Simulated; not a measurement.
# Preparing AlN (P6_3mc) as a host crystal

Aim: the runs on the perfect crystal AlN (P6_3mc) that a defect calculation needs first.

Method: plane-wave PAW DFT, r2SCAN; single point of the host's primitive cell on a dense mesh; PAW set soft_1, in the first sound run; inputs show where later runs differ.

### 1. The starting structure

Symmetry: P6_3mc, No. 186, hexagonal system. Conventional cell: a = 3.153 Å, b = 3.153 Å, c = 5.053 Å, α = 90.00°, β = 90.00°, γ = 120.00°. Nearest to Al lie 4 N at 1.92 to 1.93 Å. N has 4 Al at 1.92 to 1.93 Å nearest. Farther neighbours and most contacts between anions are not listed.

### 2. Primitive cell on a dense mesh

A dense mesh gives the host's converged energy, against which the supercell's sampling is tested.

The input, dense/input.yaml:

```yaml
crystal:
  lattice:
    - [3.153119673, 2.91e-08, 0.0]
    - [-1.5765598617, 2.7306817234, 0.0]
    - [0.0, 0.0, 5.0529124424]
  atoms:
    - { symbol: Al, position: [0.6666666667, 0.3333333333, 0.4992033348] }
    - { symbol: Al, position: [0.3333333333, 0.6666666667, 0.9992033348] }
    - { symbol: "N", position: [0.6666666667, 0.3333333333, 0.8807966652] }
    - { symbol: "N", position: [0.3333333333, 0.6666666667, 0.3807966652] }
basis:
  ecutwfc: 500
  xc_grid: 2
hamiltonian:
  xc: r2scan
  pseudopotentials: { kind: paw, paw: { folder: soft_1 } }
kpoints:
  mp_grid: { grid: [10, 10, 6] }
scf:
  occupations: { method: fermi_dirac, width: 0.01 }
  max_iter: 80
```

Started as:

```console
$ dft run input.yaml --threads 4 --pin off --max-ram 7536MiB --backend cpu --events-out ev --progress --plain --runs-dir out
```

Numbers of over 12 decimals in the logs are rounded to 6 here.

The program printed:

```text
Engine: dft, aarch64-unknown-linux-gnu
Pseudopotentials: kind: paw
Pseudopotential: Al, paw, valence charge 3, recommended cutoff 500 eV (meta_gga), soft_1/Al.paw
Pseudopotential: N, paw, valence charge 5, recommended cutoff 500 eV (meta_gga), soft_1/N.paw
Functional definition: r2SCAN
  parameter k0 = 0.174
  parameter k1 = 0.065
  parameter a1 = 4.9479
  exchange = r2scan_x(k0 = k0, k1 = k1, a1 = a1)
  correlation = r2scan_c
Crystal: 4 atoms, lattice volume = 43.506 Å³
Basis set: ecut = 500 eV, 1099 PW (Γ), exchange–correlation on 48×48×80 points (8 copies of the dense FFT grid, shifted against one another)
Bands: 12, of which v1, the nominal top of the filled ones, is band 8 counted from 1 (7 counted from 0)
Symmetry: 12 space group operations
Space group: P63mc (ITA 186), of the structure as read, at distance tolerance 3.5e-5 Å
k-points: 56 of 600 (time reversal used)
Non-local potential: Al, projectors of the file, l = 0: 2, l = 1: 2, l = 2: 1
Non-local potential: N, projectors of the file, l = 0: 2, l = 1: 2, l = 2: 1
PAW form: soft (Blöchl's): semilocal exchange-correlation on the pseudo side does not see the compensation charge
PAW frozen core: Al, regenerated for the run's functional (the file was generated under x = pbe(κ = 0.804, μ = 0.219515), c = pbe(β = 0.066725))
PAW frozen core: N, regenerated for the run's functional (the file was generated under x = pbe(κ = 0.804, μ = 0.219515), c = pbe(β = 0.066725))
PAW one-centre angular grid: Al, 302 points (default); XC on 160 Gauss nodes
PAW one-centre angular grid: N, 302 points (default); XC on 160 Gauss nodes
Initial density: superposition of atomic densities (chi_scale 0.1, normalization cell, long waves kept (reshape's long-wave potential 0.00 eV rms))
Initial wavefunctions: pseudopotential atomic-orbital guess
Functional: x = r2scan, c = r2scan; τ floored in thin density (d = 2e-4 eV/Å³)
SCF iter   1: F=—  HF=-1858.848786 eV  |F-HF|=—  |Δ(HF+E_count)|=         —  Δρ=1.28e-1  dr2=8.97e0  dr2_τ=1.01e0  ethr=3.10e-3  ⟨swp⟩=6.1  Hψ=4309  notcnv=0
preconditioner: auto → none  [insulator: Δε(μ)=5.269 eV  Ē_g=14.816 eV  σ=0.010 eV  W_gap=1.00  n_scr=8 (ndim 8)  ℏωp=22.5 eV  f_vac=0.000  D(μ)=0.00/eV (n_scr^D=0)  ε∞_Penn≈3.3]
SCF iter   2: F=—  HF=-1856.988465 eV  |F-HF|=—  |Δ(HF+E_count)|=    1.86e0  Δρ=6.50e-2  dr2=9.44e-1  dr2_τ=4.07e-1  ethr=3.10e-3  ⟨swp⟩=3.4  Hψ=2205  notcnv=0
SCF iter   3: F=—  HF=-1856.910423 eV  |F-HF|=—  |Δ(HF+E_count)|=   7.80e-2  Δρ=2.34e-2  dr2=1.31e-1  dr2_τ=7.12e-3  ethr=3.10e-3  ⟨swp⟩=2.5  Hψ=1589  notcnv=0
SCF iter   4: F=—  HF=-1856.919689 eV  |F-HF|=—  |Δ(HF+E_count)|=   9.27e-3  Δρ=1.44e-3  dr2=8.66e-4  dr2_τ=4.10e-5  ethr=8.18e-4  ⟨swp⟩=2.8  Hψ=1305  notcnv=0
SCF iter   5: F=—  HF=-1856.919593 eV  |F-HF|=—  |Δ(HF+E_count)|=   9.61e-5  Δρ=3.59e-4  dr2=5.65e-5  dr2_τ=1.72e-6  ethr=5.41e-6  ⟨swp⟩=2.5  Hψ=1260  notcnv=0
SCF iter   6: F=—  HF=-1856.919581 eV  |F-HF|=—  |Δ(HF+E_count)|=   1.16e-5  Δρ=1.54e-5  dr2=6.38e-8  dr2_τ=8.63e-9  ethr=6.25e-10  ⟨swp⟩=1.9  Hψ=2182  notcnv=0
SCF iter   7: F=-1856.919581 eV  HF=-1856.919581 eV  |F-HF|=2.63e-9  |Δ(HF+E_count)|=   5.72e-8  Δρ=2.50e-6  dr2=1.47e-9  dr2_τ=1.60e-10  ethr=3.99e-10  ⟨swp⟩=1.0  Hψ=1954  notcnv=0
SCF 1 converged in 7 iterations: F = -1856.919581 eV  dr2 = 1.47e-9
  greatest PAW one-centre occupation: 0.794 electrons in one spin orbital (limit 2), on the N atom at site 3 (counted from 0), in its partial waves of l = 0
SCF converged after 7 iterations
Free energy (F): -1856.919581 eV
Harris-Foulkes:  -1856.919581 eV  (|F-HF|=2.63e-9)
Internal energy: -1856.919581 eV  (E = F + TS)
E sigma→0 (E₀):  -1856.919581 eV
Fermi energy:    8.694697 eV
--- Per-component energies (eV) ---
  E_band       = 17.111734
  E_kinetic    = 311.856717
  E_local      = -429.800905  (includes V_loc(G=0)·N_el)
  E_nonlocal   = 86.380367
  E_hartree    = 159.462356
  E_xc         = -191.459820
  E_vxc        = -234.300324  (∫ρ·V_xc dr)
  E_paw        = -1209.330470  (= ΣΔE_a)
  E_vpaw       = -48.508022  (= ΣTr[D̂ρ^β])
  E_aug_tail   = 0.000006  (compensation charges beyond the density's cutoff)
  E_vtau       = 12.559715  (kinetic-family band-sum trace: ∫τ·v_τ [+ j·A + Jᵃ·Aᵃ] dr)
  E_ewald      = -583.848487
  E_core_change = -0.179346  (= ΣΔE_core)
  E_smearing   = -0.000000  (= −TS)
  E_closure    = 0.000000  (closes the sum)
  Σ components = -1856.919581   (vs F -1856.919581, Δ=0.00e0)
```

Elapsed: 3.6 s, on 4 threads of Arm Neoverse V1, shared host; peak memory 0.32 GiB; 7 s of CPU time.

Reading the cycles: dr2 is the Hartree energy of the density residual (eV), the measure of convergence; HF is the Harris–Foulkes estimate of the energy, which meets the free energy F at convergence.

### 3. Self-consistent run

This step: plane-wave PAW DFT, r2SCAN; single point of the defect-free supercell, a test of its k-points; PAW set soft_1.

System of this step: AlN (P6_3mc). The cell holds 72 atoms: 36 Al and 36 N. Its edges and angles: a = 9.459 Å, b = 9.459 Å, c = 10.106 Å, α = 90.0°, β = 90.0°, γ = 120.0°.

The input, pristine.sampling/input.yaml:

```yaml
crystal:
  lattice:
    - [9.459359019, 8.73e-08, 0.0]
    - [-4.7296795851, 8.1920451703, 0.0]
    - [0.0, 0.0, 10.1058248848]
  atoms:
    - { symbol: Al, position: [0.2222222222, 0.1111111111, 0.2496016674] }
    - { symbol: Al, position: [0.1111111111, 0.2222222222, 0.4996016674] }
    - { symbol: "N", position: [0.2222222222, 0.1111111111, 0.4403983326] }
    - { symbol: "N", position: [0.1111111111, 0.2222222222, 0.1903983326] }
    - { symbol: Al, position: [0.2222222222, 0.1111111111, 0.7496016674] }
    - { symbol: Al, position: [0.1111111111, 0.2222222222, 0.9996016674] }
    - { symbol: "N", position: [0.2222222222, 0.1111111111, 0.9403983326] }
    - { symbol: "N", position: [0.1111111111, 0.2222222222, 0.6903983326] }
    - { symbol: Al, position: [0.2222222222, 0.4444444444, 0.2496016674] }
    - { symbol: Al, position: [0.1111111111, 0.5555555556, 0.4996016674] }
    - { symbol: "N", position: [0.2222222222, 0.4444444444, 0.4403983326] }
    - { symbol: "N", position: [0.1111111111, 0.5555555556, 0.1903983326] }
    - { symbol: Al, position: [0.2222222222, 0.4444444444, 0.7496016674] }
    - { symbol: Al, position: [0.1111111111, 0.5555555556, 0.9996016674] }
    - { symbol: "N", position: [0.2222222222, 0.4444444444, 0.9403983326] }
    - { symbol: "N", position: [0.1111111111, 0.5555555556, 0.6903983326] }
    - { symbol: Al, position: [0.2222222222, 0.7777777778, 0.2496016674] }
    - { symbol: Al, position: [0.1111111111, 0.8888888889, 0.4996016674] }
    - { symbol: "N", position: [0.2222222222, 0.7777777778, 0.4403983326] }
    - { symbol: "N", position: [0.1111111111, 0.8888888889, 0.1903983326] }
    - { symbol: Al, position: [0.2222222222, 0.7777777778, 0.7496016674] }
    - { symbol: Al, position: [0.1111111111, 0.8888888889, 0.9996016674] }
    - { symbol: "N", position: [0.2222222222, 0.7777777778, 0.9403983326] }
    - { symbol: "N", position: [0.1111111111, 0.8888888889, 0.6903983326] }
    - { symbol: Al, position: [0.5555555556, 0.1111111111, 0.2496016674] }
    - { symbol: Al, position: [0.4444444444, 0.2222222222, 0.4996016674] }
    - { symbol: "N", position: [0.5555555556, 0.1111111111, 0.4403983326] }
    - { symbol: "N", position: [0.4444444444, 0.2222222222, 0.1903983326] }
    - { symbol: Al, position: [0.5555555556, 0.1111111111, 0.7496016674] }
    - { symbol: Al, position: [0.4444444444, 0.2222222222, 0.9996016674] }
    - { symbol: "N", position: [0.5555555556, 0.1111111111, 0.9403983326] }
    - { symbol: "N", position: [0.4444444444, 0.2222222222, 0.6903983326] }
    - { symbol: Al, position: [0.5555555556, 0.4444444444, 0.2496016674] }
    - { symbol: Al, position: [0.4444444444, 0.5555555556, 0.4996016674] }
    - { symbol: "N", position: [0.5555555556, 0.4444444444, 0.4403983326] }
    - { symbol: "N", position: [0.4444444444, 0.5555555556, 0.1903983326] }
    - { symbol: Al, position: [0.5555555556, 0.4444444444, 0.7496016674] }
    - { symbol: Al, position: [0.4444444444, 0.5555555556, 0.9996016674] }
    - { symbol: "N", position: [0.5555555556, 0.4444444444, 0.9403983326] }
    - { symbol: "N", position: [0.4444444444, 0.5555555556, 0.6903983326] }
    - { symbol: Al, position: [0.5555555556, 0.7777777778, 0.2496016674] }
    - { symbol: Al, position: [0.4444444444, 0.8888888889, 0.4996016674] }
    - { symbol: "N", position: [0.5555555556, 0.7777777778, 0.4403983326] }
    - { symbol: "N", position: [0.4444444444, 0.8888888889, 0.1903983326] }
    - { symbol: Al, position: [0.5555555556, 0.7777777778, 0.7496016674] }
    - { symbol: Al, position: [0.4444444444, 0.8888888889, 0.9996016674] }
    - { symbol: "N", position: [0.5555555556, 0.7777777778, 0.9403983326] }
    - { symbol: "N", position: [0.4444444444, 0.8888888889, 0.6903983326] }
    - { symbol: Al, position: [0.8888888889, 0.1111111111, 0.2496016674] }
    - { symbol: Al, position: [0.7777777778, 0.2222222222, 0.4996016674] }
    - { symbol: "N", position: [0.8888888889, 0.1111111111, 0.4403983326] }
    - { symbol: "N", position: [0.7777777778, 0.2222222222, 0.1903983326] }
    - { symbol: Al, position: [0.8888888889, 0.1111111111, 0.7496016674] }
    - { symbol: Al, position: [0.7777777778, 0.2222222222, 0.9996016674] }
    - { symbol: "N", position: [0.8888888889, 0.1111111111, 0.9403983326] }
    - { symbol: "N", position: [0.7777777778, 0.2222222222, 0.6903983326] }
    - { symbol: Al, position: [0.8888888889, 0.4444444444, 0.2496016674] }
    - { symbol: Al, position: [0.7777777778, 0.5555555556, 0.4996016674] }
    - { symbol: "N", position: [0.8888888889, 0.4444444444, 0.4403983326] }
    - { symbol: "N", position: [0.7777777778, 0.5555555556, 0.1903983326] }
    - { symbol: Al, position: [0.8888888889, 0.4444444444, 0.7496016674] }
    - { symbol: Al, position: [0.7777777778, 0.5555555556, 0.9996016674] }
    - { symbol: "N", position: [0.8888888889, 0.4444444444, 0.9403983326] }
    - { symbol: "N", position: [0.7777777778, 0.5555555556, 0.6903983326] }
    - { symbol: Al, position: [0.8888888889, 0.7777777778, 0.2496016674] }
    - { symbol: Al, position: [0.7777777778, 0.8888888889, 0.4996016674] }
    - { symbol: "N", position: [0.8888888889, 0.7777777778, 0.4403983326] }
    - { symbol: "N", position: [0.7777777778, 0.8888888889, 0.1903983326] }
    - { symbol: Al, position: [0.8888888889, 0.7777777778, 0.7496016674] }
    - { symbol: Al, position: [0.7777777778, 0.8888888889, 0.9996016674] }
    - { symbol: "N", position: [0.8888888889, 0.7777777778, 0.9403983326] }
    - { symbol: "N", position: [0.7777777778, 0.8888888889, 0.6903983326] }
basis:
  ecutwfc: 500
  xc_grid: 2
hamiltonian:
  xc: r2scan
  pseudopotentials: { kind: paw, paw: { folder: soft_1 } }
kpoints:
  mp_grid: { grid: [1, 1, 1], shift: [0.25, 0.25, 0.25] }
scf:
  occupations: { method: fermi_dirac, width: 0.01 }
  max_iter: 80
```

The program printed:

```text
[...]
Crystal: 72 atoms, lattice volume = 783.115 Å³
Basis set: ecut = 500 eV, 19945 PW (Γ), exchange–correlation on 144×144×150 points (8 copies of the dense FFT grid, shifted against one another)
Bands: 216, of which v1, the nominal top of the filled ones, is band 144 counted from 1 (143 counted from 0)
Symmetry: 36 space group operations
k-points: 1
[...]
SCF iter   1: F=—  HF=-33459.820519 eV  |F-HF|=—  |Δ(HF+E_count)|=         —  Δρ=1.27e-1  dr2=1.60e2  dr2_τ=1.80e1  ethr=3.10e-3  ⟨swp⟩=6.0  Hψ=843  notcnv=0  defer=43
[...]
SCF iter   3: F=—  HF=-33425.242290 eV  |F-HF|=—  |Δ(HF+E_count)|=    4.02e0  Δρ=2.36e-2  dr2=2.91e0  dr2_τ=1.48e-1  ethr=3.10e-3  ⟨swp⟩=3.0  Hψ=262  notcnv=0  defer=16
automatic band count: iteration 3 solves 166 bands in place of 216: the levels show a gap, and the empty bands left out lie too high to hold charge; the band table lists the bands solved (type scf.n_extra_bands for more)
SCF iter   4: F=—  HF=-33425.542488 eV  |F-HF|=—  |Δ(HF+E_count)|=   3.00e-1  Δρ=2.22e-3  dr2=3.26e-2  dr2_τ=2.59e-3  ethr=1.01e-3  ⟨swp⟩=3.0  Hψ=299  notcnv=0  defer=16
[...]
SCF iter   8: F=-33425.539323 eV  HF=-33425.539323 eV  |F-HF|=2.98e-10  |Δ(HF+E_count)|=   2.70e-8  Δρ=2.98e-7  dr2=5.90e-10  dr2_τ=2.14e-11  ethr=5.80e-11  ⟨swp⟩=1.0  Hψ=428  notcnv=0
SCF 1 converged in 8 iterations: F = -33425.539323 eV  dr2 = 5.90e-10
[...]
SCF converged after 8 iterations
Free energy (F): -33425.539323 eV
[...]
Internal energy: -33425.539323 eV  (E = F + TS)
E sigma→0 (E₀):  -33425.539323 eV
Fermi energy:    9.192278 eV
[...]
```

Run time: 11 s. Hardware: 4 threads; peak memory 1.6 GiB.

Numbers from this step:

```yaml
energy_over_dense_mesh: -0.01371 eV/atom
```

(Continued in part 2 of 3.)

[Logs are printed without paths, hosts, clocks, repeated set-up lines and the standing remarks that a program may print on its own settings, such as how far it seeks lower states.]

[Hosts, paths, dates, database ids (printed as entryN), source tags and the programs' standing remarks are cut or masked in the printed files.]

[Runs of the host that timed out are not shown.]

[For some hosts the program warned that the k-mesh of the response run may be too coarse for force constants and the static dielectric constant; such warnings are not always shown.]
